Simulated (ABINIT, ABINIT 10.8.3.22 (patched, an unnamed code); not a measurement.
# A GW run on H (Cmce) in ABINIT, with inputs changed

Aim: change inputs of a GW run on H (Cmce) and see what moves.

Method: PBEsol and many-body steps on it, plane waves, in ABINIT 10.8.3.22 (patched build).

Report form: the programs' logs are mostly left out.

### 1. The starting structure

It takes space group Cmce (No. 64, orthorhombic). Conventional cell: a = 5.247 Å, b = 5.134 Å, c = 4.142 Å, α = 90.00°, β = 90.00°, γ = 90.00°. Nearest to H lie 1 H at 0.74 Å.

The cell and positions are those that the Materials Project relaxed with its own functionals (PBE, PBE+U or r2SCAN), kept fixed.

### 2. Screening, 4×4×2 mesh, 38 bands, screening to 114.3 eV

This step: ABINIT 10.8.3.22 (patched build); RPA screening on PBEsol, plane waves, norm-conserving pseudopotentials.

The RPA dielectric matrix is built and inverted for each q.

File run.abi:

```
acell 3*1.0 Angstrom
rprim 
  2.623481379900 -2.566904816800 0.000000000000
  2.623481379900 2.566904816800 0.000000000000
  0.000000000000 0.000000000000 4.141818000000
ntypat 1
znucl 1
natom 4
typat 1 1 1 1
xred 
  0.953295630000 0.046704370000 0.068508890000
  0.453295630000 0.546704370000 0.431491110000
  0.546704370000 0.453295630000 0.568508890000
  0.046704370000 0.953295630000 0.931491110000
pp_dirpath "pseudos"
pseudos "H.upf"
ecut 32
ngkpt 4 4 2
nshiftk 1
shiftk 0 0 0
kptopt 1
chksymbreak 0
istwfk *1
occopt 1
irdwfk 1
optdriver 3
nband 38
ecuteps 4.2
inclvkb 2
awtr 1
symchi 1
indata_prefix "in"
outdata_prefix "out"
tmpdata_prefix "tmp"
```

The run is started by

```console
$ abinit run.abi > log
```

Wall time 10 s (1 MPI rank of Intel Xeon Platinum 8375C at 2.90GHz (Ice Lake), shared host); peak memory 0.3 GiB.

Numbers from this step:

```yaml
eps_infinity_with_local_fields_on_this_mesh_along_the_program_s_q_direction: 1.381
the_same_without_local_fields: 1.501
plasma_frequency: 9.943 eV
plane_waves_in_the_screening_matrix: 155
```

Local fields lower ε∞ by 8 %. On a Γ-centred mesh this coarse the value itself is usually too large, while a short band sum pulls it down.

### 3. Base

The self-energy is evaluated for the states that the input lists, and the levels follow from it, in one-shot runs by the linearised quasiparticle equation.

This step: G0W0 on PBEsol, plane waves, norm-conserving pseudopotentials.

run.abi, as its differences from that of step 2:

```diff
@@ -25,8 +25,17 @@
 irdwfk 1
-optdriver 3
+optdriver 4
 nband 38
+gwcalctyp 0
+ecutsigx 32
+symsigma 1
+nkptgw 2
+kptgw 
+  0.0000000000 0.0000000000 0.0000000000
+  0.5000000000 0.0000000000 0.5000000000
+bdgw 
+  1 4
+  1 4
 ecuteps 4.2
-inclvkb 2
-awtr 1
-symchi 1
+irdscr 1
+ppmodel 1
 indata_prefix "in"
```

The run is started by

```console
$ abinit run.abi > log
```

The job ended after 7.8 s (1 MPI rank; peak memory 0.32 GiB).

Numbers from this step:

```yaml
g0w0_gap_on_the_points_computed: 14.90 eV
starting_gap_on_the_mesh: 9.148 eV
k_of_the_valence_top: 0, 0, 0
k_of_the_conduction_bottom: 0.5, 0, 0.5
z_at_the_valence_top: 0.861
z_at_the_conduction_bottom: 0.921
least_direct_g0w0_gap_on_the_computed_points: 15.66 eV
```

The gap on the mesh goes from 9.15 eV to 14.90 eV, a correction of +5.75 eV.

### 4. Scissors in G

run.abi, as its differences from that of step 3:

```diff
@@ -40,2 +40,3 @@
 ppmodel 1
+mbpt_sciss 1.0 eV
 indata_prefix "in"
```

The run is started by

```console
$ abinit run.abi > log
```

It took 7.4 s on 1 MPI rank; peak memory 0.32 GiB.

Numbers from this step:

| Item | Value |
| --- | --- |
| G0W0 gap on the points computed | 14.96 eV |
| starting gap on the mesh | 9.148 eV |
| k of the valence top | 0, 0, 0 |
| k of the conduction bottom | 0.5, 0, 0.5 |
| Z at the valence top | 0.862 |
| Z at the conduction bottom | 0.921 |
| least direct G0W0 gap on the computed points | 15.71 eV |

### 5. Contour deformation on a plasmon-pole file

run.abi, as its differences from that of step 4:

```diff
@@ -27,3 +27,3 @@
 nband 38
-gwcalctyp 0
+gwcalctyp 2
 ecutsigx 32
@@ -39,4 +39,2 @@
 irdscr 1
-ppmodel 1
-mbpt_sciss 1.0 eV
 indata_prefix "in"
```

The run is started by

```console
$ abinit run.abi > log
```

It took 1.1 s on 1 MPI rank; peak memory 0.12 GiB.

The run stopped with an error after 1.1 s.

The fault put into this input: contour deformation on a plasmon-pole file.

### 6. Side by side

Times are wall times on 1 MPI rank of Intel Xeon Platinum 8375C at 2.90GHz (Ice Lake), shared host, good to a factor of about two. A run's time includes the screening step that it read.

```csv
run,mesh,bands,screening cutoff (eV),DFT gap (eV),gap on the mesh (eV),direct (eV),ε∞ used,time
base,4×4×2,38,114.3,9.148,14.902,15.659,1.38,18 s
scissors in G,4×4×2,38,114.3,9.148,14.955,15.713,1.38,18 s
```

### 7. Summary of results

- base: 14.902 eV
- scissors in G: 14.955 eV
- known limits: not at the basis limit; coarse k mesh

**Reading.** Scissors in G: +0.053 eV against base (keys changed: mbpt_sciss). Bands and cutoff are finite, so the gap is not at the basis limit. The miss can reach some tenths of an eV and take either sign; the mesh is an error of its own. In the G0W0 runs levels were corrected at 2 k points alone, so a gap called «on the mesh» is the least over those, and an edge elsewhere would be missed. The 4×4×2 mesh is coarse for this cell, which bears on the long-range parts of exchange and screening.

[Paths, hosts, dates, memory and timing lines, banners, echoed tables and standing remarks are left out of the program output.]

[Logs are printed without paths, hosts, clocks, repeated set-up lines and the standing remarks that a program may print on its own settings, such as how far it seeks lower states.]

[Runs of the session that timed out or met a known fault of the program may be left out.]

[Hosts, paths, dates, database ids (printed as entryN), source tags and the programs' standing remarks are cut or masked in the printed files.]

[G0W0 gaps are taken among the corrected bands and points alone; a level outside them can change the order at an edge.]

[Where the unnamed code stands beside ABINIT at settings called matched, ABINIT's density can come from a denser mesh and the files from another edition; pairs whose starting gaps differed by over 0.03 eV were left out, so agreement reads better than it is.]
